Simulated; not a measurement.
# Charge state −1 of K_P in KPF6 (R-3), part 2 of 2

Aim: the structure, spin and electronic states of K_P in KPF6 (R-3) with charge −1. The model is a cell of 64 host atoms with 1 P taken out and 1 K put in.

Plane-wave PAW DFT, PBEsol; relaxation and single points of a defect supercell at fixed charge in a uniform background.

So far: Starting point; Geometry, PBEsol.

## 2. Geometry, PBEsol (continued)

Level of this step: plane-wave PAW DFT, PBEsol; relaxation of all atoms of a defect supercell at fixed charge in a uniform background.

Relaxation path:

```csv
step,energy less that of the first step (eV),largest force component (eV/Å)
1,0.0000,14.0547
2,-10.1953,6.7841
3,-15.4438,2.2955
4,-17.1820,0.7181
5,-17.6781,0.1848
6,-17.7736,0.0525
7,-17.7815,0.0241
8,-17.7805,0.0420
9,-17.7833,0.0042
10,-17.7834,0.0074
11,-17.7835,0.0039
12,-17.7835,0.0032
13,-17.7836,0.0028
```

Relaxation step 8 was tried and not accepted.

The atoms that moved most (Å, from the sites as typed, ahead of the random displacement, the mean shift of all atoms taken out):

```csv
atom,dx,dy,dz,length
F37,0.287,0.434,-0.601,0.795
F32,-0.286,-0.433,0.601,0.795
F14,0.235,-0.436,-0.599,0.777
F52,-0.236,0.436,0.598,0.777
F43,0.505,-0.032,0.588,0.776
F23,-0.505,0.032,-0.588,0.776
F8,0.075,-0.227,-0.158,0.287
F61,-0.075,0.227,0.158,0.286
```

The largest force component ends at 0.0028 eV/Å, within the tolerance of 0.02 eV/Å. The energy fell by 17.78 eV, counted from the randomly displaced start.

Neighbours of K58 at the end:

```csv
atom,distance (Å)
F14,2.359
F52,2.360
F23,2.364
F43,2.364
F37,2.382
F32,2.383
K1,3.477
K57,3.478
```

## 3. Single point on the relaxed structure

Defect states can disperse in a cell of this size, so the energy is taken again at a 2×2×2 shifted mesh, on the relaxed structure. This run also reports how far each state near the gap is spread, and the spin density at the nuclei.

The sampling is now a 2×2×2 shifted mesh.

qm1_M1.point/input.yaml

```yaml
crystal:
  checkpoint: "../qm1_M1.relax.run"
  host: checkpoint
total_charge: -1
basis:
  ecutwfc: 420
  xc_grid: 2
hamiltonian:
  xc: pbesol
kpoints:
  mp_grid: { grid: [2, 2, 2], shift: [0.5, 0.5, 0.5] }
magnetization:
  spin_polarized: true
  initial_magnetization: 1
  spin_locking: { lock_magnetization: hard }
scf:
  occupations: { method: fermi_dirac, width: 0.01 }
  max_iter: 60
output:
  forces: true
  eigenvalues: true
  charged_corrections:
    epsilon: [1.88, 1.88, 1.92]
    static_epsilon: [7.64, 7.64, 5.17]
    defect_position: [0.5, 0.5, 0.5]
  eigenstates: { localisation: true }
  populations: true
  efg: {}
  band_densities: [{ bands: [v1, v1] }, { bands: [c1, c1] }]
  write_density: true
  write_potential: true
  volumetric_format: npy
checkpoint:
  read: "../qm1_M1.relax.run"
  write: "../qm1_M1.point.run"
  compress: false
  write_wavefunctions: false
  write_every: 100000
```

The run is started by

```
$ dft run input.yaml --threads 4 --pin off --max-ram 7536MiB --backend cpu --events-out ev --progress --plain --runs-dir out
```

Numbers of over 12 decimals in the logs are rounded to 6 here.

Output:

```text
[...]
crystal.checkpoint: the structure is that of <dir>, a `relax` run, at its step 13: its result, under pbesol at a charge of -1 e; 64 atoms read, 0 with a starting moment; crystal.structure_sha256 for this input is
[...]
Crystal: 64 atoms, lattice volume = 872.245 Å³
Basis set: ecut = 420 eV, 17013 PW (Γ), exchange–correlation on 144×144×144 points (8 copies of the dense FFT grid, shifted against one another)
Bands: 291, of which v1, the nominal top of the filled ones, is band 227 counted from 1 (226 counted from 0)
Symmetry: 1 space group operations
[...]
k-points: 4 of 8 (time reversal used)
[...]
Stability of the state it starts from, as read at its close in the collinear treatment: not read negative (Ritz values of 1 − χ₀K, real part plus size of imaginary part, from 0.54 to 0.58, by its mixing steps under no symmetry); [...]
Starting moments: Σ|m| = 1 μB on 64 of 64 sites; this step starts from the density that it was given
[...]
iter 1 solved again at ethr=1.47e-6 eV; its pass at ethr=3.10e-3 eV (dr2=6.68e-3 eV) is discarded
[...]
SCF iter  16: F=-57276.553713 eV  HF=-57276.553713 eV  |F-HF|=3.55e-9  |Δ(HF+E_count)|=   1.24e-9  Δρ=7.55e-7 (↑4.73e-7 ↓7.55e-7)  dr2=5.24e-9  dr2_m=1.54e-9  M=1.000 μB ∫|m|=3.095 μB  ethr=1.99e-11  ⟨swp⟩=7.0  Hψ=10139  notcnv=0
SCF 1 converged in 16 iterations: F = -57276.553713 eV  dr2 = 5.24e-9
[...]
SCF converged after 16 iterations
[...]
Magnetization: 1.0000 μB (227.0000 up, 226.0000 down)
Absolute magnetization: 3.0994 μB (∫|ρ↑−ρ↓|, with the PAW one-centre terms)
[...]
Per-site moments (μB) at R_I (Å): [(-0.000489475, 1.088914), (-7.249237731815085e-7, 0.670017), (-0.00636441, 0.664794), [... 61 left out ...]
Free energy (F): -57276.553713 eV
[...]
Internal energy: -57276.551318 eV  (E = F + TS)
E sigma→0 (E₀):  -57276.552516 eV
Entropy (-TS):   -0.002395 eV (-0.037 meV/atom)
Fermi energy:    1.149996 (↑ 1.117165, ↓ 1.150697) eV
[...]
--- Forces (eV/Å), atoms counted from 1 ---
  atom   1  K     -0.00059513    -0.00297405    -0.00535294
  atom   2  P      0.00061914     0.00110766    -0.00086922
  [... 11 atoms left out ...]
  atom  14  F      0.00208042    -0.00246862    -0.00394309
  [... 8 atoms left out ...]
  atom  23  F      0.00297243    -0.00146240     0.00181120
  [... 6 atoms left out ...]
  atom  30  F      0.00356526    -0.00449290    -0.00200885
  [... 1 atom left out ...]
  atom  32  F     -0.00754209    -0.00419103     0.00768175
  [... 4 atoms left out ...]
  atom  37  F      0.00753481     0.00421808    -0.00768370
  [... 5 atoms left out ...]
  atom  43  F     -0.00278896     0.00150413    -0.00203660
  [... 8 atoms left out ...]
  atom  52  F     -0.00204497     0.00257349     0.00404476
  [... 4 atoms left out ...]
  atom  57  K      0.00049153     0.00313527     0.00495996
  atom  58  K     -0.00021343    -0.00008211     0.00051514
  [... 6 atoms left out ...]
  max |Σ_I F_I| component: 3.64e-5 eV/Å
--- PAW observables at the nuclei: V_zz in 10²¹ V/m², potentials from the cell's mean, atoms counted from 1 ---
  atom   1  K  V_zz =    -0.422208   η = 0.1535   by run symmetry: allowed
            electrostatic potential = -2063.951946 V   contact ρ = 34664.677416 e/Å³   contact ρ_s (e/Å³): all electrons -0.014018, valence -0.014120
  [... 24 lines on atoms farther from the defect left out ...]
  atom  14  F  V_zz =   +21.973467   η = 0.1060   by run symmetry: allowed
[...]
atom  23  F  V_zz =   +23.120381   η = 0.1031   by run symmetry: allowed
[...]
atom  30  F  V_zz =   +18.725558   η = 0.0726   by run symmetry: allowed
[...]
atom  32  F  V_zz =   +21.929074   η = 0.0638   by run symmetry: allowed
[...]
atom  37  F  V_zz =   +21.925888   η = 0.0641   by run symmetry: allowed
[...]
atom  43  F  V_zz =   +23.123650   η = 0.1031   by run symmetry: allowed
[...]
atom  52  F  V_zz =   +21.963769   η = 0.1062   by run symmetry: allowed
[...]
atom  57  K  V_zz =    -0.423876   η = 0.1533   by run symmetry: allowed
[...]
atom  58  K  V_zz =    -1.183921   η = 0.4450   by run symmetry: allowed
[...]
F Makov-Payne    = n/a  (the rows are of the electrons' constant alone; dft place-levels tells what screens the charge)
[...]
--- Band table (eV; the first three rows and the last of 8) ---
[...]
[... further k-points left out ...]
--- Löwdin populations: 64 sites ---
  site symbol       q [e]    m [muB]
     0      K      8.1837    -0.0005
     1      P      2.6049    -0.0000
  [... 11 atoms left out ...]
    13      F      7.4353     0.4698
  [... 8 atoms left out ...]
    22      F      7.4369    -0.4621
  [... 6 atoms left out ...]
    29      F      7.4532     0.0025
  [... 1 atom left out ...]
    31      F      7.4390     0.4604
  [... 4 atoms left out ...]
    36      F      7.4391     0.4602
  [... 5 atoms left out ...]
    42      F      7.4369    -0.4622
  [... 8 atoms left out ...]
    51      F      7.4352     0.4699
  [... 4 atoms left out ...]
    56      K      8.1837    -0.0005
    57      K      8.0940     0.0164
  [... 6 atoms left out ...]
  spilling = 0.007861 (of n_electrons = 453.000000)
--- Band densities, each state counted as filled ---
  window                                       electrons  max residual (eV)  cut levels
  bands: [v1, v1]                    1.000000 + 1.000000             2.9e-7           0
  bands: [c1, c1]                    1.000000 + 1.000000             1.5e-5           0
```

Run time: 4.2 min. Hardware: 4 threads of Arm Neoverse V1, shared host; peak memory 4.9 GiB; 16 min of CPU time.

Reading the cycles: dr2 is the Hartree energy of the density residual (eV), the measure of convergence; HF is the Harris–Foulkes estimate of the energy, which meets the free energy F at convergence.

Under PBEsol at a 2×2×2 shifted mesh the largest force component on this structure is 0.01 eV/Å.

States next to the filling edge at the first k-point, on the run's own zero (eigenstates.tsv). The participation number counts the atoms that a state is spread over, of 64; bands count from 0.

```csv
spin,band,energy (eV),occupation,participation,largest share on,share
down,220,0.735,1.00,5.7,F32,0.25
down,221,0.821,1.00,4.3,F32,0.33
down,222,0.905,1.00,4.2,F52,0.33
down,223,0.975,1.00,4.1,F14,0.34
down,224,1.014,1.00,3.7,F37,0.36
down,225,1.115,0.97,4.3,F37,0.31
down,226,1.187,0.03,2.8,F14,0.42
down,227,1.221,0.00,2.9,F32,0.41
down,228,8.416,0.00,51.3,P2,0.05
down,229,9.015,0.00,35.4,P10,0.07
down,230,9.025,0.00,36.3,P34,0.08
up,221,0.629,1.00,4.3,F37,0.33
up,222,0.674,1.00,4.3,F43,0.32
up,223,0.700,1.00,3.3,F43,0.39
up,224,0.782,1.00,3.0,F23,0.41
up,225,0.963,1.00,2.7,F23,0.43
up,226,1.028,1.00,2.8,F43,0.42
up,227,1.206,0.00,2.5,F23,0.44
up,228,8.413,0.00,51.5,P2,0.05
up,229,9.010,0.00,35.3,P10,0.07
up,230,9.024,0.00,36.4,P34,0.08
up,231,9.103,0.00,20.2,P2,0.15
```

Under PBEsol at the first k-point of a 2×2×2 shifted mesh, the highest filled state is spin down, spread over 4 of 64 atoms, and the lowest empty one, 0.07 eV above it, is spin down, spread over 3 of 64 atoms.

Löwdin populations of the atoms near the centre, and their excess over far atoms of the same element, which can also hold differences between inequivalent host sites (the log counts sites from 0):

```csv
atom,distance from the centre (Å),electrons,excess
K58,0.01,8.094,-0.088
F52,2.35,7.435,-0.020
F23,2.36,7.437,-0.018
F43,2.36,7.437,-0.018
F14,2.37,7.435,-0.020
F37,2.38,7.439,-0.016
F32,2.38,7.439,-0.016
K57,3.48,8.184,0.001
```

The largest moments in the atoms' spheres: F52 0.45, F14 0.45, F43 -0.44, F23 -0.44, F32 0.44, F37 0.44 μB.

Spin density in the ac plane at fractional y = 0.500, through the centre, with atoms of F and P and K within 0.45 Å of it.

Ten even steps from '_' (-0.37 e/Å³) to '@' (0.03 e/Å³), each cell a mean:
```
@@@@@@@@@@@@@@@@@@@@@@@@@@@@@@@@@@@@@@@@@@@@@@@@@@@@@@
@@@@@@@@@@@@@@@@@@@@@@@@@@@@@@@@@@@@@@@@@@@@@@@@@@@@@@
@@@@@@@@@@@@@@@@@@@@@@@@@@@@@@@@@@@@@@@@@@@@@@@@@@@@@@
@@@@@@@@@@@@@@@@@@@@@@@@@@@@@@@@@@@@@@@@@@@@@@@@@@@@@@
@@@@@@@@@@@@@@@@@@@@@@@@@@@@@@@@@@@@@@@@@@@@@@@@@@@@@@
@@@@@@@@@@@@@@@@@@@@@@@@@@@@@@@@@@@@@@@@%%@@@@@@@@@@@@
@@@@@@@@@@@@@@@@@@@@@@@@@@@@@@@@@@%%%%##**%%@@@@@@@@@@
@@@@@@@@@@@@@@@@@@@@@@@@@@@@@@@@%%**--::__##%%@@@@@@@@
@@@@@@@@@@@@@@@@@@@@@@@@@@@@@@@@%%++..**++%%@@@@@@@@@@
@@@@@@@@@@@@@@@@@@@@@@@@@@@@@@@@@@%%%%@@@@@@@@@@@@@@@@
@@@@@@@@@@@@@@@@@@@@@@@@@@@@%%%%@@@@@@@@@@@@@@@@@@@@@@
@@@@@@@@@@@@@@@@@@@@@@@@@@@@@@@@@@@@@@@@@@@@@@@@@@@@@@
@@@@@@@@@@@@@@@@@@@@@@@@%%@@@@@@@@@@@@@@@@@@@@@@@@@@@@
@@@@@@@@@@@@@@@@@@%%@@@@@@@@@@@@@@@@@@@@@@@@@@@@@@@@@@
@@@@@@@@@@@@%%%%##++%%@@@@@@@@@@@@@@@@@@@@@@@@@@@@@@@@
@@@@@@@@@@%%++__::..##@@@@@@@@@@@@@@@@@@@@@@@@@@@@@@@@
@@@@@@@@@@%%++::####%%@@@@@@@@@@@@@@@@@@@@@@@@@@@@@@@@
@@@@@@@@@@%%%%%%@@@@@@@@@@@@@@@@@@@@@@@@@@@@@@@@@@@@@@
@@@@@@@@@@@@@@@@@@@@@@@@@@@@@@@@@@@@@@@@@@@@@@@@@@@@@@
@@@@@@@@@@@@@@@@@@@@@@@@@@@@@@@@@@@@@@@@@@@@@@@@@@@@@@
@@@@@@@@@@@@@@@@@@@@@@@@@@@@@@@@@@@@@@@@@@@@@@@@@@@@@@
@@@@@@@@@@@@@@@@@@@@@@@@@@@@@@@@@@@@@@@@@@@@@@@@@@@@@@
@@@@@@@@@@@@@@@@@@@@@@@@@@@@@@@@@@@@@@@@@@@@@@@@@@@@@@
@@@@@@@@@@@@@@@@@@@@@@@@@@@@@@@@@@@@@@@@@@@@@@@@@@@@@@
```
Columns run along a (9.7 Å), rows up along c (9.7 Å). Atoms in or near the plane, at fractional coordinates: F at (0.14, 0.60), P at (0.00, 0.00), F at (0.30, 0.34), P at (0.00, 0.50), F at (0.36, 0.91), F at (0.64, 0.09), F at (0.70, 0.66), P at (0.50, 0.00), F at (0.86, 0.40), K at (0.50, 0.50).

Valence density in the ac plane at fractional y = 0.500, through the centre, with atoms of F and P and K within 0.45 Å of it. It is the smooth field of the valence electrons, not physical close to the nuclei.

Ten steps, logarithmic in the rise over the least value, from '_' (0.0 e/Å³) to '@' (7.9 e/Å³), each cell a mean:
```
--==--::..____..--++++++==----==--::..____..--++++++--
====--::..____--**%%%%**++======::..____..--**####++==
------..____..--**@@%%**==--==--::..____..==##%%##==--
::::::..______::++****--::::::::..______..--++++==::::
......________..::::::..........________....::::......
__________________________________..::--::..__________
______..::..____________________..--**##++--..________
....--++++==::__________________::++%%@@##==..__..::::
::--++%%@@##--..________........::++%%@@##--....::----
====##@@@@##--..______..--++++==::==++++==..__..::====
==++**####++::______..==**####**--::::::..____..--====
..======--::________::++##%%%%##==..________..::--==--
--==--::..______....::++##%%%%**--..______::==++++++--
====--::..__..--==--::==******==..______..==%%@@%%**==
------::....==####**--::----::..________::++@@@@%%++--
::::::..__::++@@@@##==..________________..==####**--::
......____::++%%%%**--..__________________::----::..__
__________..--====--..________________________________
______..............____________......________________
::..::--==--..________..::::....--====::..______..::::
----==**##++::______..::----::--**%%##==::______::----
====**%%%%++::______..--======++##@@%%++::____..::--==
==++******==..____..::--======++**##**--..____..--====
..======--..____..::--==--::::======::..____..::--==--
```
Columns run along a (9.7 Å), rows up along c (9.7 Å). Atoms in or near the plane, at fractional coordinates: F at (0.14, 0.60), P at (0.00, 0.00), F at (0.30, 0.34), P at (0.00, 0.50), F at (0.36, 0.91), F at (0.64, 0.09), F at (0.70, 0.66), P at (0.50, 0.00), F at (0.86, 0.40), K at (0.50, 0.50).

Electrostatic potential energy in the ac plane at fractional y = 0.500, through the centre, with atoms of F and P and K within 0.45 Å of it. With pseudopotentials it is smooth inside the atoms' cores, unlike the true potential.

Values in eV, 13 rows by 16 columns, each cell a mean:
```
-37  -7   7   9   8  -8 -17 -35 -37  -7   7   9   9  -3 -14 -36
  2   6   9   9   6 -21 -14   1   2   6   9   9   8 -12  -9   1
  9   9   9   9   8   8   8   9   9   9  10  10   9   9   9   9
  9   9   8   8   9   9  10   9   9   9   5 -10   4   9  10   9
  4  -3 -24  -2   9   9   9   7   6   7  -9 -29  -1   9   8   6
-31 -20 -25   1   9   8   4 -14 -22  -4   6   7  10   9   3 -20
-48 -17   5   9  10   8  -3 -35 -40 -11   7   9   9   5  -8 -45
-14   2   8   9   3   1   3  -9  -9   4   8   9   5 -28 -27 -15
  7   8  10   5 -29 -21   7   8   8   9   9   9   7 -10  -2   7
  9  10  10   9   2   6  10  10  10  10   9   9   9   9   9   9
  8   8   6   9  10  10   9   8   8   7   3   7   9   9   9   8
 -7  -8 -22   4   9   9   6  -2  -7 -12 -30  -2   9   9   6  -2
-47 -19  -1   8   9   7  -3 -39 -47 -20  -4   8   9   7  -3 -39
```
Columns run along a (9.7 Å; values clipped at the 3rd and 97th percentile), rows up along c (9.7 Å). Atoms in or near the plane, at fractional coordinates: F at (0.14, 0.60), P at (0.00, 0.00), F at (0.30, 0.34), P at (0.00, 0.50), F at (0.36, 0.91), F at (0.64, 0.09), F at (0.70, 0.66), P at (0.50, 0.00), F at (0.86, 0.40), K at (0.50, 0.50).

## 4. Summary of results

```
charge                                                                 : −1
total moment                                                           : 1.00 μB, locked in the input
energy gained in the first finished relaxation of this state as set up : 17.78 eV, from the randomly displaced start
largest displacement from the ideal sites                              : 0.80 Å
neighbours of K58                                                      : F 2.36, F 2.36, F 2.36, F 2.36, F 2.38, F 2.38 Å
move of K58 off its site                                               : 0.00 Å
highest filled state at the first k-point                              : spin down, spread over 4 of 64 atoms
lowest empty state at the first k-point                                : 0.07 eV above it, spin down, spread over 3 of 64 atoms
largest moment in an atom's sphere                                     : 0.45 μB on F52; 5 others come within a tenth of that
```

**Reading.** At charge −1 the cell relaxes by 17.78 eV from its start (a figure that depends in part on that start) in its first finished relaxation; after the last one (PBEsol) atoms stand up to 0.80 Å from the ideal sites; at the first k-point the highest filled state is spread over 4 of 64 atoms and the lowest empty one lies 0.07 eV above it. The energy fell by 17.784 eV from the randomly displaced start; against the sites as typed, F37 ends farthest off, by 0.80 Å, once the mean shift is taken out. Atoms in the farther half of the cell moved by 0.11 Å (median): the host may distort by itself, the coarse k-points may move its atoms, or the cell is too small for the defect's strain, so these moves and energies may not be those of an isolated defect. Limits: PBEsol makes the gap too small and tends to spread out bound carriers.

[Logs are printed without paths, hosts, clocks, repeated set-up lines and the standing remarks that a program may print on its own settings, such as how far it seeks lower states.]

[Hosts, paths, dates, database ids (printed as entryN), source tags and the programs' standing remarks are cut or masked in the printed files.]

[A defect's name tells the site on which it was built; relaxed atoms can leave that site.]

[For some hosts the program warned that the k-mesh of the response run may be too coarse for force constants and the static dielectric constant; such warnings are not shown here.]
